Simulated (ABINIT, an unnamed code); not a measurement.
# A GW chain in ABINIT: Ca2Pb (Fm-3m), part 2 of 2

Aim: the G0W0 gap of Ca2Pb (Fm-3m) on LDA, step by step.

ABINIT 10.8.3.22 (patched build); LDA and many-body steps on it, plane waves. Known limits of the many-body steps: not at the basis limit; exchange with frozen shells missing; mesh may overstate the screening; no spin-orbit coupling; coarse k mesh.

So far. Step 2 (Ground state): The gap is indirect, with the least direct gap 0.05 eV higher. Step 3 (Empty states on the mesh, 2×2×2 mesh, 76 bands): On this mesh the gap is 0.672 eV.

## (4) Screening, 2×2×2 mesh, 70 bands, screening to 98 eV

The RPA dielectric matrix is built and inverted for each q.

This step: RPA screening on LDA, plane waves, norm-conserving pseudopotentials.

File run.abi:

```
acell 3*1.0 Angstrom
rprim 
  0.000000000000 3.801573480000 3.801573480000
  3.801573480000 0.000000000000 3.801573480000
  3.801573480000 3.801573480000 0.000000000000
ntypat 2
znucl 20 82
natom 3
typat 1 1 2
xred 
  0.750000000000 0.750000000000 0.750000000000
  0.250000000000 0.250000000000 0.250000000000
  0.000000000000 0.000000000000 0.000000000000
pp_dirpath "pseudos"
pseudos "Ca.upf, Pb.upf"
ecut 30
ngkpt 2 2 2
nshiftk 1
shiftk 0 0 0
kptopt 1
chksymbreak 0
istwfk *1
occopt 1
irdwfk 1
optdriver 3
nband 70
ecuteps 3.6
inclvkb 2
awtr 1
symchi 1
indata_prefix "in"
outdata_prefix "out"
tmpdata_prefix "tmp"
```

Run with:

```bash
> abinit run.abi > log
```

Numbers of over 12 decimals in the logs are rounded to 6 here.

Log:

```text
.Version 10.8.3.22 of ABINIT. v10.8.2 released Aug 2026.

 Symmetries : space group Fm -3 m (#225); Bravais cF (face-center cubic)
[... echo of the input left out ...]
== DATASET  1 ==================================================================
-   mpi_nproc: 1, omp_nthreads: -1 (-1 if OMP is not activated)

--- !DatasetInfo
iteration_state: {dtset: 1, }
dimensions: {natom: 3, nkpt: 3, mband: 70, nsppol: 1, nspinor: 1, nspden: 1, mpw: 5817, }
cutoff_energies: {ecut:  30.0, pawecutdg:  -1.0, }
electrons: {nelect:   3.40000000E+01, charge:   0.00000000E+00, occopt:   1.00000000E+00, tsmear:   1.00000000E-02, }

 SCREENING: Calculation of the susceptibility and dielectric matrices

 Based on a program developped by R.W. Godby, V. Olevano, G. Onida, and L. Reining.
 Incorporated in ABINIT by V. Olevano, G.-M. Rignanese, and M. Torrent.
.Using double precision arithmetic ; gwpc =  8

[... cell and pseudopotentials left out ...]
--------------------------------------------------------------------------------

 ==== K-mesh for the wavefunctions ====
 Number of points in the irreducible wedge :     3
[... list of points left out ...]
 Together with 48 symmetry operations and time-reversal symmetry
 yields     8 points in the full Brillouin Zone.

 ==== Q-mesh for the screening function ====
 Number of points in the irreducible wedge :     3
[... list of points left out ...]
 Together with 48 symmetry operations and time-reversal symmetry
 yields     8 points in the full Brillouin Zone.

 setmesh: FFT mesh size selected  =    36x   36x   36
          total number of points  =        46656

 vcoul_init : cutoff-mode = AUXILIARY_FUNCTION
 q-points for optical limit:   1
     1)      0.000010    0.000020    0.000030

- screening: taking advantage of time-reversal symmetry
- Maximum band index for partially occupied states nbvw = 17
- Remaining bands to be divided among processors   nbcw = 53
- Number of bands treated by each node ~53

 Number of electrons calculated from density =   34.0000; Expected =   34.0000
 average of density, n =  0.045852
 r_s =    1.7332
 omega_plasma =   20.6555 [eV]

 calculating chi0 at frequencies [eV] :
  1    0.000000E+00    0.000000E+00
  2    0.000000E+00    2.065555E+01

--------------------------------------------------------------------------------
  q-point number  1        q = ( 0.000000, 0.000000, 0.000000) [r.l.u.]
--------------------------------------------------------------------------------
[... chi0 elements left out ...]
 For q-point:  0.000010 0.000020 0.000030
  dielectric constant =  56.8082
  dielectric constant without local fields =  74.3294

  Average fulfillment of the sum rule on Im[epsilon] for q-point    1 :     49.89  [%]
[... wings left out ...]
  q-point number  2        q = ( 0.500000, 0.000000, 0.000000) [r.l.u.]
--------------------------------------------------------------------------------
[... chi0 elements left out ...]
  Average fulfillment of the sum rule on Im[epsilon] for q-point    2 :     58.40  [%]

 [... 1 further q-points ...]
```

Numbers from this step:

| Item | Value |
| --- | --- |
| ε∞ with local fields, on this mesh, along the program's q direction | 56.81 |
| the same without local fields | 74.33 |
| plasma frequency | 20.66 eV |
| plane waves in the screening matrix | 259 |

Local fields lower ε∞ by 24 %. On a Γ-centred mesh this coarse the value itself is usually too large, while a short band sum pulls it down.

## (5) Self-energy, 2×2×2 mesh, 70 bands, screening to 98 eV

The self-energy is evaluated for the states that the input lists, and the levels follow from it, in one-shot runs by the linearised quasiparticle equation.

This step: G0W0 on LDA, plane waves, norm-conserving pseudopotentials.

Changes to run.abi since step 4:

```diff
@@ -24,8 +24,19 @@
 irdwfk 1
-optdriver 3
+optdriver 4
 nband 70
+gwcalctyp 0
+ecutsigx 30
+symsigma 1
+nkptgw 3
+kptgw 
+  0.5000000000 0.0000000000 0.0000000000
+  0.5000000000 0.5000000000 0.0000000000
+  0.0000000000 0.0000000000 0.0000000000
+bdgw 
+  16 20
+  16 19
+  15 20
 ecuteps 3.6
-inclvkb 2
-awtr 1
-symchi 1
+irdscr 1
+ppmodel 1
 indata_prefix "in"
```

Run with:

```bash
> abinit run.abi > log
```

Log:

```text
.Version 10.8.3.22 of ABINIT. v10.8.2 released Aug 2026.

 Symmetries : space group Fm -3 m (#225); Bravais cF (face-center cubic)
[... echo of the input left out ...]
== DATASET  1 ==================================================================
-   mpi_nproc: 1, omp_nthreads: -1 (-1 if OMP is not activated)

--- !DatasetInfo
iteration_state: {dtset: 1, }
dimensions: {natom: 3, nkpt: 3, mband: 70, nsppol: 1, nspinor: 1, nspden: 1, mpw: 5817, }
cutoff_energies: {ecut:  30.0, pawecutdg:  -1.0, }
electrons: {nelect:   3.40000000E+01, charge:   0.00000000E+00, occopt:   1.00000000E+00, tsmear:   1.00000000E-02, }

 SIGMA: Calculation of the GW corrections

 Based on a program developped by R.W. Godby, V. Olevano, G. Onida, and L. Reining.
 Incorporated in ABINIT by V. Olevano, G.-M. Rignanese, and M. Torrent.
.Using double precision arithmetic ; gwpc =  8

[... cell and pseudopotentials left out ...]
--------------------------------------------------------------------------------

 ==== K-mesh for the wavefunctions ====
 Number of points in the irreducible wedge :     3
[... list of points left out ...]
 Together with 48 symmetry operations and time-reversal symmetry
 yields     8 points in the full Brillouin Zone.

 ==== Q-mesh for screening function ====
 Number of points in the irreducible wedge :     3
[... list of points left out ...]
 Together with 48 symmetry operations and time-reversal symmetry
 yields     8 points in the full Brillouin Zone.

 vcoul_init : cutoff-mode = AUXILIARY_FUNCTION
 q-points for optical limit:   1
     1)      0.000010    0.000020    0.000030
 setmesh: FFT mesh size selected  =    50x   50x   50
          total number of points  =       125000

 Number of electrons calculated from density =   34.0000; Expected =   34.0000
 average of density, n =  0.045852
 r_s =    1.7332
 omega_plasma =   20.6555 [eV]

 === KS Band Gaps ===
  >>>> For spin  1
   Minimum direct gap =   0.7222 [eV], located at k-point      :   0.5000  0.5000  0.0000
   Fundamental gap    =   0.6721 [eV], Top of valence bands at :   0.5000  0.0000  0.0000
                                       Bottom of conduction at :   0.5000  0.5000  0.0000
 SIGMA fundamental parameters:
 PLASMON POLE MODEL  1
 number of plane-waves for SigmaX                 5817
 number of plane-waves for SigmaC and W            259
 number of plane-waves for wavefunctions          5817
 number of bands                                    70
 number of independent spin polarizations            1
 number of spinorial components                      1
 number of k-points in IBZ                           3
 number of q-points in IBZ                           3
 number of symmetry operations                      48
 number of k-points in BZ                            8
 number of q-points in BZ                            8
 number of frequencies for dSigma/dE                 9
 frequency step for dSigma/dE [eV]                0.25
 number of omega for Sigma on real axis              0
 max omega for Sigma on real axis  [eV]           0.00
 zcut for avoiding poles [eV]                     0.10

 EPSILON^-1 parameters (SCR file):
 dimension of the eps^-1 matrix on file            259
 dimension of the eps^-1 matrix used               259
 number of plane-waves for wavefunctions          5817
 number of bands                                    70
 number of q-points in IBZ                           3
 number of frequencies                               2
 number of real frequencies                          1
 number of imag frequencies                          1

 matrix elements of self-energy operator (all in [eV])

 Perturbative Calculation

--- !SelfEnergy_ee
iteration_state: {dtset: 1, }
kpoint     : [   0.500,    0.000,    0.000, ]
spin       : 1
KS_gap     :    2.080
QP_gap     :    2.723
Delta_QP_KS:    0.643
data: !SigmaeeData |
     Band     E0 <VxcDFT>   SigX SigC(E0)      Z dSigC/dE  Sig(E)    E-E0       E
       16   3.272 -10.570 -11.729   1.302   0.782  -0.279 -10.459   0.112   3.384
       17   3.272 -10.570 -11.729   1.302   0.782  -0.279 -10.459   0.112   3.384
       18   5.351  -9.165  -4.494  -3.701   0.779  -0.284  -8.410   0.755   6.107
       19   5.525 -10.666  -5.051  -4.087   0.763  -0.311  -9.501   1.166   6.691
       20   5.525 -10.666  -5.051  -4.087   0.763  -0.311  -9.501   1.166   6.691

--- !SelfEnergy_ee
iteration_state: {dtset: 1, }
kpoint     : [   0.500,    0.500,    0.000, ]
spin       : 1
KS_gap     :    0.722
QP_gap     :    1.468
Delta_QP_KS:    0.745
data: !SigmaeeData |
     Band     E0 <VxcDFT>   SigX SigC(E0)      Z dSigC/dE  Sig(E)    E-E0       E
       16   3.222  -9.967 -11.595   1.461   0.784  -0.275 -10.098  -0.132   3.090
       17   3.222  -9.967 -11.595   1.461   0.784  -0.275 -10.098  -0.132   3.090
       18   3.944  -7.924  -3.696  -3.449   0.787  -0.271  -7.311   0.614   4.558
       19   4.752 -10.350  -5.027  -3.895   0.767  -0.303  -9.254   1.096   5.848

--- !SelfEnergy_ee
iteration_state: {dtset: 1, }
kpoint     : [   0.000,    0.000,    0.000, ]
spin       : 1
KS_gap     :    1.100
QP_gap     :    1.460
Delta_QP_KS:    0.359
data: !SigmaeeData |
     Band     E0 <VxcDFT>   SigX SigC(E0)      Z dSigC/dE  Sig(E)    E-E0       E
       15   3.056 -10.529 -11.430   1.177   0.781  -0.280 -10.314   0.215   3.271
       16   3.056 -10.529 -11.430   1.177   0.781  -0.280 -10.314   0.215   3.271
       17   3.056 -10.529 -11.430   1.177   0.781  -0.280 -10.314   0.215   3.271
       18   4.156  -8.714  -4.718  -3.271   0.794  -0.260  -8.139   0.575   4.731
       19   5.088 -11.732  -5.682  -4.162   0.757  -0.321 -10.303   1.430   6.518
       20   5.088 -11.732  -5.682  -4.162   0.757  -0.321 -10.303   1.430   6.518

 New Fermi energy :        1.459205E-01 Ha ,    3.970698E+00 eV

 === QP Band Gaps ===
  >>>> For spin  1
   Minimum direct gap =   1.4597 [eV], located at k-point      :   0.0000  0.0000  0.0000
   Fundamental gap    =   1.1738 [eV], Top of valence bands at :   0.5000  0.0000  0.0000
                                       Bottom of conduction at :   0.5000  0.5000  0.0000

== END DATASET(S) ==============================================================
================================================================================

 -outvars: echo values of variables after computation  --------
           etotal      0.0000000000E+00
            nband          70
             nkpt           3
          spgroup         225
 [... the other variables as echoed above ...]

 Calculation completed.
```

Numbers from this step:

| Property | Result |
| --- | --- |
| G0W0 gap on the points computed | 1.174 eV |
| starting gap on the mesh | 0.6721 eV |
| k of the valence top | 0.5, 0, 0 |
| k of the conduction bottom | 0.5, 0.5, 0 |
| Z at the valence top | 0.782 |
| Z at the conduction bottom | 0.787 |
| least direct G0W0 gap on the computed points | 1.46 eV |

The gap on the mesh goes from 0.67 eV to 1.17 eV, a correction of +0.50 eV.

Limits: finite bands, cutoff and mesh; model gap, bands may invert with spin-orbit coupling; exchange with frozen shells missing; no spin-orbit coupling; coarse k mesh. v1 is the top filled band, c1 the lowest empty one. The levels before and after the correction (eV, zero at the valence-band top of each column):

```csv
,conduction bottom,valence top
Kohn-Sham,0.67,0.00
G0W0,1.17,0.00
```

|  | level | energy (eV) |
| --- | --- | --- |
| Kohn-Sham | (0.5 0 0) v2-v1 | 0.000 |
| Kohn-Sham | (0.5 0 0) c1 | 2.079 |
| Kohn-Sham | (0.5 0 0) c2-c3 | 2.253 |
| Kohn-Sham | (0.5 0.5 0) v2-v1 | -0.050 |
| Kohn-Sham | (0.5 0.5 0) c1 | 0.672 |
| Kohn-Sham | (0.5 0.5 0) c2 | 1.481 |
| G0W0 | (0.5 0 0) v2-v1 | 0.000 |
| G0W0 | (0.5 0 0) c1 | 2.723 |
| G0W0 | (0.5 0 0) c2-c3 | 3.307 |
| G0W0 | (0.5 0.5 0) v2-v1 | -0.294 |
| G0W0 | (0.5 0.5 0) c1 | 1.174 |
| G0W0 | (0.5 0.5 0) c2 | 2.464 |

## (7) What came out

| Quantity | Value |
| --- | --- |
| LDA gap | 0.67 eV, indirect |
| G0W0 gap on the mesh | 1.17 eV |
| GW settings | 2×2×2 mesh, 70 bands, screening to 98 eV, Godby-Needs plasmon pole |
| known limits | not at the basis limit; exchange with frozen shells missing; mesh may overstate the screening; no spin-orbit coupling; coarse k mesh |

**Reading.** G0W0 moves the gap on the mesh from 0.67 eV to 1.17 eV (+0.50 eV), with Z of 0.78 and 0.79 at the edges. Local fields lower the RPA ε∞ on this mesh from 74.33 to 56.81; a Γ-centred mesh this coarse tends to raise both, most where the direct gap is narrow, while a short band sum lowers them. The dearest step here is «ground state». Bands and cutoff are finite, so the gap is not at the basis limit. The miss can reach some tenths of an eV and take either sign; the mesh is an error of its own. The 2×2×2 mesh is coarse for this cell, which bears on the long-range parts of exchange and screening. Where an edge is built on 6p states of lead, bismuth or thallium, scalar-relativistic gaps usually stand too wide, by a few tenths to over one eV. The norm-conserving file of at least one element keeps a d shell over frozen s and p shells of the same row. Exchange with those shells is missing from the self-energy, an error of 0.3 to 0.9 eV in cases checked, whose sign depends on which edge lies on those atoms. The RPA ε∞ on this mesh reaches over 25; with a narrow direct gap a coarse mesh can overstate it, and the correction is then too small. The many-body steps are scalar-relativistic: spin-orbit coupling is not in them.

[Paths, hosts, dates, memory and timing lines, banners, echoed tables and standing remarks are left out of the program output.]

[Logs are printed without paths, hosts, clocks, repeated set-up lines and the standing remarks that a program may print on its own settings, such as how far it seeks lower states.]

[Runs of the session that timed out or met a known fault of the program may be left out.]

[Hosts, paths, dates, database ids (printed as entryN), source tags and the programs' standing remarks are cut or masked in the printed files.]

[G0W0 gaps are taken among the corrected bands and points alone; a level outside them can change the order at an edge.]

[Where the unnamed code stands beside ABINIT at settings called matched, ABINIT's density can come from a denser mesh and the files from another edition; pairs whose starting gaps differed by over 0.03 eV were left out, so agreement reads better than it is.]
